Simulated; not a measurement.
# hypothetical CaGd2: parallel and opposed starts, part 2 of 2

Wanted: the moments of hypothetical CaGd2 and the energy of each order that was tried.

Plane-wave spin-polarised DFT; first run at PBE with U = 6 eV on Gd f; each input names its own settings.

So far, largest site moment (μB): step 4 (start 1: ferro ++) 7.39. The relaxed cell has a = 3.666, c = 16.099 Å (conventional setting).

In doubt: couplings from runs with rigid moments are approximate, which bears on exchange couplings and what follows from them.

## Step 5: Start 2: antiferro +−

Level of this step: PBE with U = 6 eV on Gd f; plane-wave spin-polarised DFT, collinear, default PAW files, self-consistent single point.

Now an order with opposed moments, at the same cutoff and smearing.

input.yaml reads:

```yaml
crystal:
  lattice:
    - [-1.83308255, 1.83308255, 8.04941334]
    - [1.83308255, -1.83308255, 8.04941334]
    - [1.83308255, 1.83308255, -8.04941334]
  atoms:
    - { symbol: Gd, position: [0.67612852, 0.67612852, 0.0], spin: 7.0 }
    - { symbol: Gd, position: [0.32387148, 0.32387148, 0.0], spin: -7.0 }
    - { symbol: Ca, position: [0.0, 0.0, 0.0] }
magnetization:
  spin_polarized: true
kpoints:
  mp_grid: { grid: [14, 14, 14] }
hamiltonian:
  xc: pbe
  hubbard: { sites: [{ species: Gd, l: f, u_eff: 6.0 }] }
scf:
  occupations: { method: fermi_dirac, width: 0.1 }
  lower_state_search: "off"
checkpoint:
  write: ground.run
  compress: false
  write_wavefunctions: false
  write_every: 100000
```

On the command line:

```sh
$ dft run input.yaml --threads 2 --pin off --max-ram 5120MiB --backend cpu --events-out ev --progress --plain --runs-dir out
```

Numbers of over 12 decimals in the logs are rounded to 6 here.

Log:

```text
[...]
Crystal: 3 atoms, lattice volume = 108.190 Å³
Basis set: ecut = 420 eV, 2143 PW (Γ), FFT grids on a1+a3, a2+a3, a3
Bands: 36, of which v1, the nominal top of the filled ones, is band 23 counted from 1 (22 counted from 0)
Symmetry: 8 space group operations
[...]
k-points: 244 of 2744 (time reversal used)
[...]
Starting moments: Σ|m| = 14 μB on 2 of 3 sites
Starting magnetic order: antiferromagnet; an inversion exchanges its spin sublattices: spin-degenerate at every k-point
[...]
SCF iter   1: F=—  HF=-20476.274098 eV  |F-HF|=—  |Δ(HF+E_count)|=         —  Δρ=2.12e-1 (↑2.12e-1 ↓2.12e-1)  dr2=4.65e0  dr2_m=4.41e1  M=-0.000 μB ∫|m|=16.022 μB  β_m=1.00  ethr=3.10e-3  ⟨swp⟩=7.7  Hψ=93306  notcnv=0  defer=12
[...]
SCF iter  14: F=-20481.003241 eV  HF=-20481.003241 eV  |F-HF|=1.10e-8  |Δ(HF+E_count)|=   9.11e-7  Δρ=2.15e-6 (↑2.15e-6 ↓2.15e-6)  dr2=5.79e-9  dr2_m=3.96e-9  M=0.000 μB ∫|m|=15.572 μB  ethr=2.17e-10  ⟨swp⟩=4.0  Hψ=42954  notcnv=0
SCF 1 converged in 14 iterations: F = -20481.003241 eV  dr2 = 5.79e-9
[...]
SCF converged after 14 iterations
Magnetization: 0.0000 μB (23.0000 up, 23.0000 down)
Absolute magnetization: 15.5754 μB (∫|ρ↑−ρ↓|, with the PAW one-centre terms)
[...]
Per-site moments (μB) at R_I (Å): [(7.389365, 1.451249), (-7.389365, 1.451249), (4.914013322704249e-8, 1.51229310375)]
Free energy (F): -20481.003241 eV
[...]
Internal energy: -20480.874816 eV  (E = F + TS)
E sigma→0 (E₀):  -20480.939028 eV
Entropy (-TS):   -0.128425 eV (-42.808 meV/atom)
Fermi energy:    9.399504 eV
[...]
Occupation matrices written to <dir>
```

Run time: 1.9 min. Hardware: 2 threads of Arm Neoverse V2, shared host; peak memory 1.7 GiB.

Site moment by atom:

| atom | site moment (μB) |
| --- | --- |
| Gd1 | 7.39 |
| Gd2 | -7.39 |
| Ca3 | 0.00 |

The run ends antiferromagnetic, with moments up to 7.39 μB, 3.75 meV an atom below the first run in free energy.

## Step 6: Order 3, typed as antiferro q=(0,0,1/2) +−+−

Wavevectors q are in fractions of the reciprocal vectors of the first cell as typed.

This order needs a doubled cell of 6 atoms.

input.yaml, the sections that differ from step 5:

```yaml
crystal:
  lattice:
    - [-1.83308255, 1.83308255, 8.04941334]
    - [1.83308255, -1.83308255, 8.04941334]
    - [3.6661651, 3.6661651, -16.09882668]
  atoms:
    - { symbol: Gd, position: [0.67612852, 0.67612852, 0.0], spin: 7.0 }
    - { symbol: Gd, position: [0.67612852, 0.67612852, 0.5], spin: -7.0 }
    - { symbol: Gd, position: [0.32387148, 0.32387148, 0.0], spin: 7.0 }
    - { symbol: Gd, position: [0.32387148, 0.32387148, 0.5], spin: -7.0 }
    - { symbol: Ca, position: [0.0, 0.0, 0.0] }
    - { symbol: Ca, position: [0.0, 0.0, 0.5] }
kpoints:
  mp_grid: { grid: [14, 14, 7] }
# magnetization, hamiltonian, scf, checkpoint: as in step 5
```

Log:

```text
[...]
Crystal: 6 atoms, lattice volume = 216.381 Å³
Basis set: ecut = 420 eV, 4271 PW (Γ), FFT grids on a1+a2+a3, a2, −a1+a2
Bands: 72, of which v1, the nominal top of the filled ones, is band 46 counted from 1 (45 counted from 0)
Symmetry: 8 space group operations
[...]
k-points: 228 of 1372
[...]
Starting moments: Σ|m| = 28 μB on 4 of 6 sites
[...]
Per-site moments (μB) at R_I (Å): [(7.331001, 1.451249), (-7.331001, 1.451249), (7.331001, 1.451249), (-7.331001, 1.451249), (-0.017677, 1.512293), (0.017677, 1.512293)]
Free energy (F): -40961.946545 eV
[...]
Internal energy: -40961.678702 eV  (E = F + TS)
E sigma→0 (E₀):  -40961.812624 eV
Entropy (-TS):   -0.267843 eV (-44.641 meV/atom)
Fermi energy:    9.400233 eV
[...]
Occupation matrices written to <dir>
[key lines of the parts left out:]
SCF converged after 19 iterations
Magnetization: 0.0000 μB (46.0000 up, 46.0000 down)
```

Run time: 3.7 min. Hardware: 2 threads; peak memory 4.2 GiB.

Site moment by atom:

| atom | site moment (μB) |
| --- | --- |
| Gd1 | 7.33 |
| Gd2 | -7.33 |
| Gd3 | 7.33 |
| Gd4 | -7.33 |
| Ca5 | -0.02 |
| Ca6 | 0.02 |

The run ends antiferromagnetic, with moments up to 7.33 μB, 6.24 meV an atom above the first run in free energy.

## Step 7: Run 4 (antiferro q=(0,1/2,0) +−+−)

This order needs a doubled cell of 6 atoms.

This run holds the same structure in another cell (b 8.457 → 16.913 Å, c 16.913 → 8.457 Å).

input.yaml, the sections that differ from step 6:

```yaml
crystal:
  lattice:
    - [-1.83308255, 1.83308255, 8.04941334]
    - [3.6661651, -3.6661651, 16.09882668]
    - [1.83308255, 1.83308255, -8.04941334]
  atoms:
    - { symbol: Gd, position: [0.67612852, 0.33806426, 0.0], spin: 7.0 }
    - { symbol: Gd, position: [0.67612852, 0.83806426, 0.0], spin: -7.0 }
    - { symbol: Gd, position: [0.32387148, 0.16193574, 0.0], spin: 7.0 }
    - { symbol: Gd, position: [0.32387148, 0.66193574, 0.0], spin: -7.0 }
    - { symbol: Ca, position: [0.0, 0.0, 0.0] }
    - { symbol: Ca, position: [0.0, 0.5, 0.0] }
kpoints:
  mp_grid: { grid: [14, 7, 14] }
# magnetization, hamiltonian, scf, checkpoint: as in step 6
```

Log:

```text
basis.fft_grid_basis auto: the FFT boxes are laid along the combinations [[1, 0, 1], [0, 1, 2], [0, 0, 1]] of the cell's own vectors, 3.666, 7.332 and 8.457 Å long. The dense box has 25×50×60 points. Along the cell's own vectors, as sized, it would have 60×120×60, 5.76 times as many. Of the 4 symmetry operations that the crystal satisfies within crystal.symmetry.tolerance (time reversal apart; of a slab, those that k [...]
[...]
with nothing else changed it takes a maximum of at least 5.67 GiB, with nothing to spare, and 6.24 GiB leaves up to a tenth: --max-ram 6.24GiB where that set the maximum, else more of the term that did, and with no share typed, where 6.24 GiB is over 0.88 of the host's memory or its container's limit, a share of 0.88 or more that holds the maximum too (--max-ram-frac F), where one does; The budget is ten elevenths of [...]
```

Elapsed: 7.2 s, on 2 threads; peak memory 2.2 GiB.

The run ended with an error.

The program's message: “Error: memory limit exceeded: the `cold-start seed` phase needs 5.67 GiB against the run's memory maximum of 5.00 GiB; largest carriers: wavefunctions 3.38 GiB, hubbard atomic tables 1.83 GiB, unmodel …”

The program's reason: memory limit exceeded: the `cold-start seed` phase needs 5.67 GiB against the run's memory maximum of 5.00 GiB.

## Step 8: The states side by side

Lowest of the starts tried; no proof of the ground state. Ranking, by row:

| typed order | final state | order kept | energy over the lowest (meV an atom) | energy (meV a magnetic atom) | largest moment (μB) | net moment (μB a cell) | atoms |
| --- | --- | --- | --- | --- | --- | --- | --- |
| antiferro +- | antiferromagnetic | yes | 0 | 0 | 7.389 | 0 | 3 |
| ferro ++ | ferromagnetic | yes | 3.747 | 5.621 | 7.39 | 15.38 | 3 |
| antiferro q=(0,0,1/2) +-+- | antiferromagnetic | yes | 9.989 | 14.98 | 7.331 | 0 | 6 |

## Step 9: Do the couplings give these energies?

Couplings from a run on the lowest state (rigid moments), for some of the shells:

| pair | distance (Å) | mean J (meV) | range within the shell (meV) |
| --- | --- | --- | --- |
| Gd–Gd | 3.52 | -2.16 | 0 |
| Gd–Gd | 3.67 | 4.66 | 0 |
| Gd–Gd | 5.18 | -0.526 | 0 |
| Gd–Gd | 5.67 | -1.20 | 0 |
| Gd–Gd | 6.27 | -0.592 | 0 |
| Gd–Gd | 6.75 | 0.0362 | 0 |
| Gd–Gd | 7.33 | -0.511 | 0 |
| Gd–Gd | 7.68 | 0.119 | 0 |

With E = −Σ J e·e over ordered pairs, summed pair by pair out to 11.65 Å, the orders cost (meV a magnetic atom):

| typed order | self-consistent | from the couplings |
| --- | --- | --- |
| antiferro +- | 0.0 | 0.0 |
| ferro ++ | 5.6 | 23.8 |
| antiferro q=(0,0,1/2) +-+- | 15.0 | 53.5 |

## Step 10: Summary of results

```json
{"lowest state found": "antiferromagnetic (typed antiferro +−)", "largest site moment in that state": "7.39 μB", "net moment a cell in that state": "0 μB", "next state": "ferromagnetic, 5.62 meV a magnetic atom higher"}
```

In words: Of the runs that finished, the antiferromagnetic state from the start «antiferro +−» lies lowest, with moments up to 7.39 μB, 5.6 meV a magnetic atom below the next, a ferromagnetic state. The moments on Gd change by no more than 1 % between the orders, so they keep their size. The couplings rank the orders as the self-consistent runs do, but miss their sizes by more than the largest. Not in the ranking, since the run did not finish: «antiferro q=(0,1/2,0) +−+−». These are free energies at a smearing of 0.1 eV. Over both relaxations the volume changed by +8.7 %. The shortest Gd–Gd distance went from 3.66 to 3.52 Å.

Caveats: Only free energies at a smearing of 0.1 eV are compared; with states at the Fermi level the differences shift at zero width. Only the starts of this study were tried; further patterns, canted and longer-period orders are not in the ranking. The program's own search for lower states was off in the run that this rests on. The 4f shell is half filled, so it carries no orbital moment to first order.

[Logs and program files are shortened in this print: banners, set-up blocks, solver, clock and traceback lines can be left out without a mark of their own.]

[Logs are printed without paths, hosts, clocks, repeated set-up lines and the standing remarks that a program may print on its own settings, such as how far it seeks lower states.]

[Hosts, paths, dates, database ids (printed as entryN), source tags and the programs' standing remarks are cut or masked in the printed files.]

[Where a cell is said to come from a database of computed structures, the database is the Materials Project.]
